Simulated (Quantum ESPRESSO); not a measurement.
## Band extrema and thermoelectric coefficients of KF (Carobbiite)

How do electrons and holes move in KF (Carobbiite)? Find the band edges, their curvature and the transport coefficients against doping.

Main program and level: Quantum ESPRESSO 7.5; DFT PBEsol, scalar-relativistic, plane waves, PseudoDojo norm-conserving pseudopotentials.

## (1) Starting point

Symmetry: Fm-3m, No. 225, cubic system. Conventional cell: a = 5.344 Å, b = 5.344 Å, c = 5.344 Å, α = 90.00°, β = 90.00°, γ = 90.00°. K has 6 F at 2.67 Å nearest. Nearest to F lie 6 K at 2.67 Å. Farther neighbours and most contacts between anions are not listed.

## (2) A first look on a coarse mesh

A cheap first run: it tells metal from semiconductor and sets the mesh and the occupations of what follows.

The input, probe.in:

```
 &control
    calculation='scf',
    prefix='x',
    outdir='./tmp',
    pseudo_dir='./pseudo',
    tprnfor=.true.,
    tstress=.true.,
    verbosity='high',
 /
 &system
    ibrav=0,
    nat=2,
    ntyp=2,
    ecutwfc=84.0,
    occupations='smearing',
    smearing='gaussian',
    degauss=0.01,
 /
 &electrons
    conv_thr=1.0d-07,
    mixing_beta=0.7,
    electron_maxstep=100,
 /
ATOMIC_SPECIES
 K      39.0983  K.upf
 F      18.9984  F.upf
CELL_PARAMETERS angstrom
     0.000000000    2.671850000    2.671850000
     2.671850000    0.000000000    2.671850000
     2.671850000    2.671850000    0.000000000
ATOMIC_POSITIONS crystal
 K      0.000000000   0.000000000   0.000000000
 F      0.500000000   0.500000000   0.500000000
K_POINTS automatic
 6 6 6 0 0 0
```

Run with:

```bash
> OMP_NUM_THREADS=1 mpirun -n 8 pw.x -nk 8 -in probe.in > probe.out
```

The program printed:

```text
Program PWSCF v.7.5

     This program is part of the open-source Quantum ESPRESSO suite
     for quantum simulation of materials; please cite
         "P. Giannozzi et al., J. Phys.:Condens. Matter 21 395502 (2009);
         "P. Giannozzi et al., J. Phys.:Condens. Matter 29 465901 (2017);
         "P. Giannozzi et al., J. Chem. Phys. 152 154105 (2020);
     in publications or presentations arising from this work. More details at

     Message from routine setup:
     using ibrav=0 with symmetry is DISCOURAGED, use correct ibrav instead

     G-vector sticks info
     --------------------
     sticks:   dense  smooth     PW     G-vecs:    dense   smooth      PW
     Sum        1177    1177    349                26717    26717    4279

     Using Slab Decomposition

     bravais-lattice index     =            0
     lattice parameter (alat)  =       7.1405  a.u.
     unit-cell volume          =     257.4322 (a.u.)^3
     number of atoms/cell      =            2
     number of atomic types    =            2
     number of electrons       =        16.00
     number of Kohn-Sham states=           12
     kinetic-energy cutoff     =      84.0000  Ry
     charge density cutoff     =     336.0000  Ry
     scf convergence threshold =      1.0E-07
     mixing beta               =       0.7000
     number of iterations used =            8  plain     mixing
     Exchange-correlation= PBESOL
                           (   1   4  10   8   0   0   0)

     celldm(1)=   7.140456  celldm(2)=   0.000000  celldm(3)=   0.000000
     celldm(4)=   0.000000  celldm(5)=   0.000000  celldm(6)=   0.000000

     crystal axes: (cart. coord. in units of alat)
               a(1) = (   0.000000   0.707107   0.707107 )
               a(2) = (   0.707107   0.000000   0.707107 )
               a(3) = (   0.707107   0.707107   0.000000 )

     reciprocal axes: (cart. coord. in units 2 pi/alat)
               b(1) = ( -0.707107  0.707107  0.707107 )
               b(2) = (  0.707107 -0.707107  0.707107 )
               b(3) = (  0.707107  0.707107 -0.707107 )

     PseudoPot. # 1 for K  read from file:
     ./pseudo/K.upf
     Pseudo is Norm-conserving + core correction, Zval =  9.0
     Using radial grid of 2250 points,  6 beta functions with:
                l(1) =   0
                l(2) =   0
                l(3) =   1
                l(4) =   1
                l(5) =   2
                l(6) =   2

     PseudoPot. # 2 for F  read from file:
     ./pseudo/F.upf
     Pseudo is Norm-conserving + core correction, Zval =  7.0
     Using radial grid of  832 points,  5 beta functions with:
                l(1) =   0
                l(2) =   0
                l(3) =   1
                l(4) =   1
                l(5) =   2

     atomic species   valence    mass     pseudopotential
     K                 9.00    39.09830     K ( 1.00)
     F                 7.00    18.99840     F ( 1.00)

     48 Sym. Ops., with inversion, found

                                    s                        frac. trans.

      isym =  1     identity

 cryst.   s( 1) = (     1          0          0      )
                  (     0          1          0      )
                  (     0          0          1      )

 cart.    s( 1) = (  1.0000000 -0.0000000  0.0000000 )
                  ( -0.0000000  1.0000000  0.0000000 )
                  ( -0.0000000  0.0000000  1.0000000 )

      isym =  2     180 deg rotation - cart. axis [0,0,1]

 cryst.   s( 2) = (     0          1         -1      )
                  (     1          0         -1      )
                  (     0          0         -1      )

 cart.    s( 2) = ( -1.0000000  0.0000000  0.0000000 )
                  (  0.0000000 -1.0000000  0.0000000 )
                  (  0.0000000 -0.0000000  1.0000000 )

      isym =  3     180 deg rotation - cart. axis [0,1,0]

 cryst.   s( 3) = (     0         -1          1      )
                  (     0         -1          0      )
                  (     1         -1          0      )

 cart.    s( 3) = ( -1.0000000 -0.0000000 -0.0000000 )
                  (  0.0000000  1.0000000 -0.0000000 )
                  (  0.0000000  0.0000000 -1.0000000 )

      isym =  4     180 deg rotation - cart. axis [1,0,0]

 cryst.   s( 4) = (    -1          0          0      )
                  (    -1          0          1      )
                  (    -1          1          0      )

 cart.    s( 4) = (  1.0000000  0.0000000 -0.0000000 )
                  ( -0.0000000 -1.0000000 -0.0000000 )
                  ( -0.0000000 -0.0000000 -1.0000000 )

      isym =  5     180 deg rotation - cart. axis [1,1,0]

 cryst.   s( 5) = (    -1          0          1      )
[...]
cart.    s( 5) = ( -0.0000000  1.0000000 -0.0000000 )
[...]
isym =  6     180 deg rotation - cart. axis [1,-1,0]

 cryst.   s( 6) = (     0         -1          0      )
[...]
cart.    s( 6) = (  0.0000000 -1.0000000 -0.0000000 )
[...]
isym =  7      90 deg rotation - cart. axis [0,0,-1]

 cryst.   s( 7) = (     0          1          0      )
[...]
cart.    s( 7) = (  0.0000000  1.0000000  0.0000000 )
[...]
isym =  8      90 deg rotation - cart. axis [0,0,1]

 cryst.   s( 8) = (     1          0         -1      )
[...]
cart.    s( 8) = ( -0.0000000 -1.0000000  0.0000000 )
[...]
isym =  9     180 deg rotation - cart. axis [1,0,1]

 cryst.   s( 9) = (    -1          1          0      )
[...]
cart.    s( 9) = (  0.0000000  0.0000000  1.0000000 )
[...]
isym = 10     180 deg rotation - cart. axis [-1,0,1]

 cryst.   s(10) = (     0          0         -1      )
[...]
cart.    s(10) = ( -0.0000000  0.0000000 -1.0000000 )
[...]
isym = 11      90 deg rotation - cart. axis [0,1,0]

 cryst.   s(11) = (     0          0          1      )
[...]
cart.    s(11) = ( -0.0000000 -0.0000000  1.0000000 )
[...]
isym = 12      90 deg rotation - cart. axis [0,-1,0]

 cryst.   s(12) = (     1         -1          0      )
[...]
cart.    s(12) = (  0.0000000 -0.0000000 -1.0000000 )
[...]
isym = 13     180 deg rotation - cart. axis [0,1,1]

 cryst.   s(13) = (     1          0          0      )
[...]
cart.    s(13) = ( -1.0000000  0.0000000 -0.0000000 )
[...]
isym = 14     180 deg rotation - cart. axis [0,1,-1]

[...]
10.4272  11.9141  13.4615  13.4615

     occupation numbers
     1.0000   1.0000   1.0000   1.0000   1.0000   1.0000   1.0000   1.0000
     0.0000   0.0000   0.0000   0.0000

          k = 0.2357 0.0000-0.0000 (  3339 PWs)   bands (ev):

   -24.4798 -17.0644  -7.8776  -7.8776  -7.8702   1.0690   1.4063   1.4063
     8.4192  11.1953  12.7787  12.7787

     occupation numbers
     1.0000   1.0000   1.0000   1.0000   1.0000   1.0000   1.0000   1.0000
     0.0000   0.0000   0.0000   0.0000

          k = 0.3536 0.1179-0.1179 (  3348 PWs)   bands (ev):

   -24.4404 -17.0896  -8.0223  -7.9143  -7.9073   0.8998   1.2635   1.3102
     9.6644  10.8072  13.2869  13.4738

     occupation numbers
     1.0000   1.0000   1.0000   1.0000   1.0000   1.0000   1.0000   1.0000
     0.0000   0.0000   0.0000   0.0000

          k =-0.2357-0.4714 0.4714 (  3335 PWs)   bands (ev):

   -24.4081 -17.1138  -8.1304  -7.9597  -7.9066   0.8101   1.1294   1.1577
    10.5725  11.4328  13.2534  13.8067

     occupation numbers
     1.0000   1.0000   1.0000   1.0000   1.0000   1.0000   1.0000   1.0000
     0.0000   0.0000   0.0000   0.0000

          k =-0.1179-0.3536 0.3536 (  3350 PWs)   bands (ev):

   -24.4157 -17.1124  -8.0922  -7.9782  -7.8622   0.7762   1.0987   1.2368
    10.4470  11.3673  13.1899  13.6097

     occupation numbers
     1.0000   1.0000   1.0000   1.0000   1.0000   1.0000   1.0000   1.0000
     0.0000   0.0000   0.0000   0.0000

          k = 0.0000-0.2357 0.2357 (  3377 PWs)   bands (ev):

[...]
occupation numbers
[...]
k = 0.4714 0.0000-0.0000 (  3347 PWs)   bands (ev):

[...]
occupation numbers
[...]
k =-0.1179-0.5893 0.5893 (  3349 PWs)   bands (ev):

[...]
occupation numbers
[...]
k =-0.0000-0.4714 0.4714 (  3328 PWs)   bands (ev):

[...]
occupation numbers
[...]
k =-0.7071 0.0000 0.0000 (  3306 PWs)   bands (ev):

   -24.3921 -17.0590  -8.3977  -8.0404  -8.0404   1.2264   1.3803   1.3803
     9.5662  11.6940  13.0988  14.9425

     occupation numbers
     1.0000   1.0000   1.0000   1.0000   1.0000   1.0000   1.0000   1.0000
     0.0000   0.0000   0.0000   0.0000

          k =-0.2357-0.4714 0.7071 (  3360 PWs)   bands (ev):

   -24.4104 -17.0942  -8.1254  -8.0683  -7.9060   0.9322   1.1609   1.3234
    10.6410  10.7307  13.0821  14.3049

     occupation numbers
     1.0000   1.0000   1.0000   1.0000   1.0000   1.0000   1.0000   1.0000
     0.0000   0.0000   0.0000   0.0000

          k =-0.1179-0.3536 0.5893 (  3322 PWs)   bands (ev):

   -24.3953 -17.0964  -8.1847  -8.1348  -7.9071   0.9516   1.2043   1.2253
    10.9216  11.2498  12.8257  14.5539

     occupation numbers
     1.0000   1.0000   1.0000   1.0000   1.0000   1.0000   1.0000   1.0000
     0.0000   0.0000   0.0000   0.0000

          k =-0.7071 0.2357 0.0000 (  3332 PWs)   bands (ev):

   -24.3899 -17.0780  -8.3102  -8.1315  -7.9447   1.1120   1.2433   1.3175
    10.3068  11.9616  12.3317  14.8583

     occupation numbers
     1.0000   1.0000   1.0000   1.0000   1.0000   1.0000   1.0000   1.0000
     0.0000   0.0000   0.0000   0.0000

     the Fermi energy is     5.7593 ev

!    total energy              =    -109.34016582 Ry
     estimated scf accuracy    <       0.00000002 Ry
     smearing contrib. (-TS)   =      -0.00000000 Ry
     internal energy E=F+TS    =    -109.34016582 Ry

     The total energy is F=E-TS. E is the sum of the following terms:
     one-electron contribution =     -41.26627428 Ry
     hartree contribution      =      28.16507455 Ry
     xc contribution           =     -23.61775305 Ry
     ewald contribution        =     -72.62121304 Ry

     convergence has been achieved in   7 iterations

     Forces acting on atoms (cartesian axes, Ry/au):

     atom    1 type  1   force =     0.00000000    0.00000000   -0.00000000
     atom    2 type  2   force =    -0.00000000    0.00000000   -0.00000000
     The non-local contrib.  to forces
     atom    1 type  1   force =     0.00000000    0.00000000   -0.00000000
     atom    2 type  2   force =    -0.00000000    0.00000000    0.00000000
     The ionic contribution  to forces
     atom    1 type  1   force =     0.00000000    0.00000000    0.00000000
     atom    2 type  2   force =     0.00000000   -0.00000000    0.00000000
     The local contribution  to forces
     atom    1 type  1   force =    -0.00000000    0.00000000    0.00000000
     atom    2 type  2   force =    -0.00000000   -0.00000000   -0.00000000
     The core correction contribution to forces
     atom    1 type  1   force =     0.00000000    0.00000000    0.00000000
     atom    2 type  2   force =    -0.00000000    0.00000000   -0.00000000
     The Hubbard contrib.    to forces
     atom    1 type  1   force =     0.00000000    0.00000000    0.00000000
     atom    2 type  2   force =     0.00000000    0.00000000    0.00000000
     The SCF correction term to forces
     atom    1 type  1   force =     0.00000000   -0.00000000   -0.00000000
     atom    2 type  2   force =     0.00000000   -0.00000000   -0.00000000

     Total force =     0.000000     Total SCF correction =     0.000000

     Computing stress (Cartesian axis) and pressure

          total   stress  (Ry/bohr**3)                   (kbar)     P=       -7.58
  -0.00005156   0.00000000   0.00000000           -7.58        0.00        0.00
   0.00000000  -0.00005156   0.00000000            0.00       -7.58        0.00
   0.00000000   0.00000000  -0.00005156            0.00        0.00       -7.58

     kinetic stress (kbar)  20141.82      0.00      0.00
                                0.00  20141.82      0.00
                                0.00      0.00  20141.82

     local   stress (kbar) -11572.86     -0.00      0.00
                               -0.00 -11572.86     -0.00
                                0.00     -0.00 -11572.86

     nonloc. stress (kbar)   3767.26     -0.00     -0.00
                               -0.00   3767.26     -0.00
                               -0.00     -0.00   3767.26

     hartree stress (kbar)   5364.81      0.00      0.00
                                0.00   5364.81      0.00
                                0.00      0.00   5364.81

     exc-cor stress (kbar)   -424.32     -0.00      0.00
                               -0.00   -424.32      0.00
                                0.00      0.00   -424.32

     corecor stress (kbar)  -3451.59      0.00     -0.00
                                0.00  -3451.59     -0.00
                               -0.00     -0.00  -3451.59

     ewald   stress (kbar) -13832.70     -0.00      0.00
                               -0.00 -13832.70      0.00
                                0.00      0.00 -13832.70

     hubbard stress (kbar)      0.00      0.00      0.00
                                0.00      0.00      0.00
                                0.00      0.00      0.00

     DFT-D   stress (kbar)      0.00      0.00      0.00
[...]
XDM     stress (kbar)      0.00      0.00      0.00
[...]
dft-nl  stress (kbar)      0.00      0.00      0.00
                                0.00      0.00      0.00
                                0.00      0.00      0.00

     TS-vdW  stress (kbar)      0.00      0.00      0.00
                                0.00      0.00      0.00
                                0.00      0.00      0.00

     MDB     stress (kbar)      0.00      0.00      0.00
                                0.00      0.00      0.00
                                0.00      0.00      0.00

     3D-RISM stress (kbar)      0.00      0.00      0.00
                                0.00      0.00      0.00
                                0.00      0.00      0.00

     Writing all to output data dir ./tmp/x.save/ :
     XML data file, charge density, pseudopotentials, collected wavefunctions

   JOB DONE.
```

Wall time 3.2 s (8 MPI ranks of Intel Xeon Platinum 8259CL at 2.50GHz (Skylake/Cascade Lake), shared host); peak memory 0.08 GiB.

Numbers from this step:

```yaml
free_energy: -1487.6487 eV
energy_per_atom: -743.8244 eV
volume_per_atom: 19.07 Å³
pressure: -0.758 GPa
gap_on_the_ground_state_mesh: 6.062 eV
```

The cell starts near rest (-0.8 GPa), and the mesh shows a gap of 6.06 eV.

(Continued in part 2 of 4.)

[Launcher and loader lines and one remark on files are left out of these logs.]

[Logs are printed without paths, hosts, clocks, repeated set-up lines and the standing remarks that a program may print on its own settings, such as how far it seeks lower states.]

[Hosts, paths, dates, database ids (printed as entryN), source tags and the programs' standing remarks are cut or masked in the printed files.]
